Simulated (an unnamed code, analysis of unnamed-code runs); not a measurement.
**AlH3 (R-3c):H_i (6-fold void), thermodynamic levels from a 64-atom cell**

Wanted: the transition levels of a self-interstitial in AlH3 (R-3c), from a cell of 64 host atoms with 1 H put in.

Program: the unnamed code. Level of theory: place-levels on r2SCAN runs: charge-transition levels and formation energies with image-charge correction and potential alignment at the atomic sites; PAW set soft_1. Results are calculated unless marked as measured.

## 1. The structure

The cell holds 65 atoms: 16 Al and 49 H. Its edges and angles: a = 9.361 Å, b = 9.361 Å, c = 9.361 Å, α = 56.5°, β = 56.5°, γ = 56.5°. It derives from AlH3 (space group R-3c). Nearest the centre at fractional (0.091, 0.091, 0.091): H65 at 0.00 Å, H16 at 1.81 Å, H36 at 1.81 Å, H19 at 1.81 Å, H37 at 1.84 Å, H22 at 1.84 Å, H15 at 1.84 Å, Al2 at 2.13 Å.

Known beforehand: the electronic dielectric constant, (5.03, 5.03, 5.22), and the static one, (11.55, 11.55, 14.49), computed on the host (DFPT, PBEsol, on the LDA cell), and a cell off the functional's own equilibrium shifts the ionic part.

The cell's shortest repeat is 8.9 Å.

## 2. What was run first

A transition level is the Fermi level at which two charge states cost the same, so each charge needs its own total energy, at its own relaxed structure.

Each atom starts 0.05 Å or so off its site in a random direction: a symmetric start keeps its symmetry, and would miss off-centre moves and Jahn–Teller distortions. Forces are taken at the zone centre alone. The cell holds 1 electron fewer than the neutral one, with a uniform background that keeps it neutral on the whole.

The sampling was tested on the host first: at the k-points planned (1x1x1 Gamma-centred) its energy lies 0.024 eV an atom from the dense-mesh value, so the final energies take a denser sampling.

One state's input; the others differ in charge, spin, start and seed, and in occupations where the table says so.

File qp1.relax_smeared/input.yaml:

```yaml
crystal:
  lattice:
    - [4.43078852, 2.55811698, 7.83939977]
    - [-4.43078852, 2.55811698, 7.83939977]
    - [0.0, -5.11623385, 7.8393998]
  atoms:
    - { symbol: Al, position: [0.25, 0.25, 0.25] }
    - { symbol: Al, position: [0.0, 0.0, 0.0] }
    - { symbol: H, position: [0.18873475, 0.375, 0.06126525] }
    - { symbol: H, position: [0.375, 0.06126525, 0.18873475] }
[... 3 atom lines left out ...]
    - { symbol: H, position: [0.06126525, 0.18873475, 0.375] }
    - { symbol: Al, position: [0.25, 0.25, 0.75] }
    - { symbol: Al, position: [0.0, 0.0, 0.5] }
[... 3 atom lines left out ...]
    - { symbol: H, position: [0.125, 0.43873475, 0.81126525] }
    - { symbol: H, position: [0.31126525, 0.125, 0.93873475] }
    - { symbol: H, position: [0.06126525, 0.18873475, 0.875] }
    - { symbol: Al, position: [0.25, 0.75, 0.25] }
    - { symbol: Al, position: [0.0, 0.5, 0.0] }
    - { symbol: H, position: [0.18873475, 0.875, 0.06126525] }
[... 1 atom line left out ...]
    - { symbol: H, position: [0.43873475, 0.81126525, 0.125] }
    - { symbol: H, position: [0.125, 0.93873475, 0.31126525] }
[... 10 atom lines left out ...]
    - { symbol: Al, position: [0.75, 0.25, 0.25] }
    - { symbol: Al, position: [0.5, 0.0, 0.0] }
[... 1 atom line left out ...]
    - { symbol: H, position: [0.875, 0.06126525, 0.18873475] }
    - { symbol: H, position: [0.93873475, 0.31126525, 0.125] }
[... 1 atom line left out ...]
    - { symbol: H, position: [0.81126525, 0.125, 0.43873475] }
[... 25 atom lines left out ...]
    - { symbol: H, position: [0.090567, 0.090567, 0.090567] }
  host:
    repeats: [2, 2, 2]
    atoms:
      - { symbol: Al, position: [0.5, 0.5, 0.5] }
      - { symbol: Al, position: [0.0, 0.0, 0.0] }
      # ... 6 more atoms of the perfect host
total_charge: 1
basis:
  ecutwfc: 500
  xc_grid: 2
hamiltonian:
  xc: r2scan
  pseudopotentials: { kind: paw, paw: { folder: soft_1 } }
kpoints:
  mp_grid: { grid: [1, 1, 1] }
scf:
  occupations: { method: fermi_dirac, width: 0.01 }
  max_iter: 100
output:
  forces: true
  charged_corrections:
    epsilon: [5.03, 5.03, 5.22]
    static_epsilon: [11.55, 11.55, 14.49]
    defect_position: [0.090567, 0.090567, 0.090567]
relax:
  f_tol: 0.01
  max_steps: 80
  random_displacement: { amplitude: 0.05, seed: 4516 }
checkpoint:
  write: "../qp1.relax_smeared.run"
  compress: false
  write_wavefunctions: true
  write_every: 100000
```

Started as:

```bash
$ dft run input.yaml --threads 4 --pin off --max-ram 7536MiB --backend cpu --events-out ev --progress --plain --runs-dir out
```

Defect states can disperse in a cell of this size, so the energy is taken again at a 2×2×2 shifted mesh, on the relaxed structure.

The run of this state that the levels use, under r2SCAN:

File qp1.point/input.yaml:

```yaml
crystal:
  checkpoint: "../qp1.relax_smeared.run"
  host: checkpoint
total_charge: 1
basis:
  ecutwfc: 500
  xc_grid: 2
hamiltonian:
  xc: r2scan
  pseudopotentials: { kind: paw, paw: { folder: soft_1 } }
kpoints:
  mp_grid: { grid: [2, 2, 2], shift: [0.5, 0.5, 0.5] }
scf:
  occupations: { method: fermi_dirac, width: 0.01 }
  max_iter: 100
output:
  forces: true
  eigenvalues: true
  charged_corrections:
    epsilon: [5.03, 5.03, 5.22]
    static_epsilon: [11.55, 11.55, 14.49]
    defect_position: [0.090567, 0.090567, 0.090567]
  eigenstates: { localisation: true }
  populations: true
  band_densities: [{ bands: [v1, v1] }, { bands: [c1, c1] }]
  write_density: true
  write_potential: true
  volumetric_format: npy
checkpoint:
  read: "../qp1.relax_smeared.run"
  write: "../qp1.point.run"
  compress: false
  write_wavefunctions: false
  write_every: 100000
```

Relaxations under r2SCAN at the zone centre alone; times on 4 threads of Arm Neoverse V1, shared host:

```tsv
charge	moment (μB)	occupations	outcome	steps	largest displacement against the far atoms (Å)	time
0	1	fermi-dirac	converged	24	1.72	5.3 min
+1	0	fermi-dirac	converged	14	1.34	89 s
```

Single points under r2SCAN at a 2×2×2 shifted mesh; times on 4 threads of Arm Neoverse V1, shared host:

```tsv
charge	moment (μB)	occupations	outcome	time
0	1	fermi-dirac	converged	79 s
+1	0	fermi-dirac	converged	27 s
```

Distances (Å) from H65 to the nearest atoms after relaxation with r2SCAN:

```tsv
charge	moment (μB)	1.	2.	3.	4.	5.	6.
0	1	H 0.77	H 1.99	Al 2.17	H 2.20	Al 2.24	H 2.25
+1	0	H 0.77	H 1.97	H 2.22	Al 2.22	H 2.24	Al 2.25
```

## 3. Placing the levels, r2SCAN

A charged cell interacts with its images and the background, and its potential has another zero than the host's. place-levels removes the first by a point-charge model, screened by the static dielectric constant since the ions have relaxed around the charge, and the second by comparing potentials at atoms far from the defect.

The host is a run of the defect-free crystal in the same cutoffs, grids and k-points, so that basis and sampling errors cancel in part in the differences. The host is run in a cell of 8 atoms on a matching mesh. Its band edges are searched through the zone by a band path, so the gap is smaller than, or equal to, that on the mesh. Chemical potentials are energies per atom of H (H2 molecule), run with the same functional and cutoff.

File levels.point.yaml:

```yaml
host:
  run: host.point.run
states: [q0_M1.point.run, qp1.point.run]
geometry_from:
  q0_M1.point.run: q0_M1.relax_smeared.run
  qp1.point.run: qp1.relax_smeared.run
  host.point.run: host.relax.run
chemical_potentials:
  H:
    energy: -15.945394
    dataset: "<sha256 of the dataset>"
epsilon: [5.03, 5.03, 5.22]
static_epsilon: [11.55, 11.55, 14.49]
vertical:
  - { from: qp1.point.run, to: qp1.point_neutral.run }
```

Started as:

```bash
$ dft place-levels levels.point.yaml -- --threads 4 --pin off --max-ram 7536MiB
```

Numbers of over 12 decimals in the logs are rounded to 6 here.

The program printed:

```text
[... repeated set-up lines and file paths are left out, and long positions are rounded to six places ...]
(+1/0) 3.079 eV above the valence edge (+3.730 eV without the band-filling correction), in the conduction band
formation energy of charge +1: -1.221 eV with the Fermi level at the valence edge
formation energy of charge 0: +1.858 eV with the Fermi level at the valence edge
vertical +1 to 0: no energy, since no alignment is typed
  the change from vertical[0].from (qp1.point.run) to vertical[0].to (qp1.point_neutral.run): by its potential at epsilon [5.03, 5.03, 5.22] it stands at 0.125 0.903 0.348, with an rms radius of about 4.6 Å (2.7 2.6 2.6 Å across the planes of the cell's [...]
  edges by r2scan, gap 3.045 eV; the host is sampled to repeats of 17.72 Å
  the defect's cells are sampled to repeats of 17.72 Å, like sampling
  charge +1: -9434.4002 eV with its correction of +0.234 eV, at epsilon [11.55, 11.55, 14.49], aligned at sites: +0.0283 eV, mean over 8 atomic sites at or beyond 4.43 Å from the defect at [0.0906, 0.0906, 0.0906], with +0.000000 for the charge's moments and [...]
  charge 0: +0.000 eV for its dipole among its images, +0.000 omitted
  of states[1] (qp1.point.run): it parts from the run at its places by a charge that spreads by about 2.7 Å along one vector (1.3 Å or more is wide), by its potential at epsilon [5.03, 5.03, 5.22], taken for that of held ions (one typed too small widens it), [...]
  of states[0] (q0_M1.point.run): a band-filling correction moves a carrier to the host's band edge, which changes its energy by -0.652 eV; [...]
  of vertical[0].from (qp1.point.run): it parts from the run at its places by a charge that spreads by about 2.7 Å along one vector (1.3 Å or more is wide), by its potential at epsilon [5.03, 5.03, 5.22], taken for that of held ions (one typed too small [...]
  of vertical[0].to (qp1.point_neutral.run): its moments are held at its close (magnetization.spin_locking), by a field of 0.161 eV a Bohr magneton, and its energy and levels are of the state that this holds: a run that lets them go can end lower; [...]
```

Wall time 0.23 s (4 threads of Arm Neoverse V1, shared host).

Levels between the charges placed, in eV above the valence top:

```tsv
	gap (eV)	(+1/0)
r2SCAN	3.05	3.08
```

Corrections by state:

```tsv
charge	moment (μB)	image terms and alignment (eV)	band filling (eV)	ε used	over the lowest of its charge, as the program ranks them, band filling apart (eV)
+1	0.0	0.234	-	principal values (11.55, 11.55, 14.49)	0.000
0	1.0	0.000	-0.652	-	0.000
```

The charged structures listed were also run neutral, and place-levels reads from each pair, by the potential or the spins, how wide the charge is by which they differ; that can be the carrier of either run.

```tsv
charge	rms radius (Å)	spread where it is widest against the cell (Å)	wide from (Å)	reading
+1	4.6	2.66	1.26	wide
```

The neutral runs of these pairs need not share the spin of the lowest neutral state, and very wide values only mean spread over the cell.

From the program's caveats on the states, each cut to its opening words:

- charge +1: it parts from the run at its places by a charge that spreads by about 2.7 Å along one vector (1.3 Å or more is wide), by its potential at epsilon [5.03, 5.03, [...]
- charge 0 (1 μB): a band-filling correction moves a carrier to the host's band edge, which changes its energy by -0.652 eV
- charge 0 (1 μB): its sublattices stand up to 0.0119 Å off the host's, which by the two runs' forces adds about -0.01 eV to its energy against the host's, and moves the band [...]
- charge 0 (1 μB): its moments are held at its close (magnetization.spin_locking), by a field of 0.161 eV a Bohr magneton, and its energy and levels are of the state that this [...]
- charge 0 (1 μB): flagged: stability check not made

Formation energies (eV), elemental references (Δμ(H) = 0.00 eV):

```tsv
charge	Fermi level at the valence top	at the conduction bottom
+1	-1.22	1.82
0	1.86	1.86
```

## 4. The same at the relaxations' own k-points

The relaxations' own energies give the levels at their sampling, for comparison.

File levels.relax_mesh.yaml:

```yaml
host:
  run: host.relax.run
states: [q0_M1.relax_smeared.run, qp1.relax_smeared.run]
chemical_potentials:
  H:
    energy: -15.945394
    dataset: "<sha256 of the dataset>"
```

Started as:

```bash
$ dft place-levels levels.relax_mesh.yaml -- --threads 4 --pin off --max-ram 7536MiB
```

The program printed:

```text
(+1/0) 2.785 eV above the valence edge, 0.241 eV under the conduction edge
formation energy of charge +1: -1.330 eV with the Fermi level at the valence edge
formation energy of charge 0: +1.455 eV with the Fermi level at the valence edge
  edges by r2scan, gap 3.026 eV; the host is sampled to repeats of 8.86 Å
[... the lines on each state left out ...]
```

Run time: 0.09 s. Hardware: 4 threads.

Levels between neighbouring charges, in eV above the valence top:

```tsv
	gap (eV)	(+1/0)
the zone centre alone	3.03	2.78
a 2×2×2 shifted mesh	3.05	3.08
```

Going from the zone centre alone to a 2×2×2 shifted mesh moves formation energies against the elements by up to 0.40 eV; band-filling terms, which differ between samplings, are in these energies.

## 5. Summary of results

```
gap of the host                                                             : 3.05 eV (r2SCAN)
level (plus 1/0)                                                            : 3.08 eV above the valence top, past the conduction bottom (3.73 eV above the valence top without the band-filling term)
lowest of the charges placed, just above the valence top (0.02 eV)          : +1
lowest of the charges placed, just below the conduction bottom (0.02 eV)    : +1
lowest formation energy at mid-gap of the charges run, elemental references : 0.30 eV
```

What this shows: Of the charges placed (0 and +1), +1 is the lowest from 0.02 eV above the valence top to 0.02 eV below the conduction bottom, a gap of 3.05 eV. Charges above +1 and below 0 were not placed, so these runs say nothing of levels that involve them. States placed: +1 at 0 μB; 0 at 1 μB. Other spin states or structures, where not listed, weren't placed. The program finds carriers beyond a band edge of the host and adds a band-filling term at charge 0 (-0.65 eV); steps to such a charge show no bound level, and a defect level inside a band would be read the same way. At charge 0 and +1 the atom put in ends up to 1.7 Å from its starting place, so the name tells the start alone and the levels can join different sites. Going from the zone centre alone to a 2×2×2 shifted mesh moves formation energies against the elements by up to 0.40 eV; band-filling terms, which differ between samplings, are in these energies. Keep in mind: the images are only 8.9 Å apart; r2SCAN makes the gap too small and tends to spread out bound carriers.

[Logs are printed without paths, hosts, clocks, repeated set-up lines and the standing remarks that a program may print on its own settings, such as how far it seeks lower states.]

[Hosts, paths, dates, database ids (printed as entryN), source tags and the programs' standing remarks are cut or masked in the printed files.]

[Where a table of states has a column of steps, it counts the stored structures, which are thinned; the runs took as many ionic steps or more.]

[A defect's name tells the site on which it was built; relaxed atoms can leave that site.]

[For some hosts the program warned that the k-mesh of the response run may be too coarse for force constants and the static dielectric constant; such warnings are not shown here.]
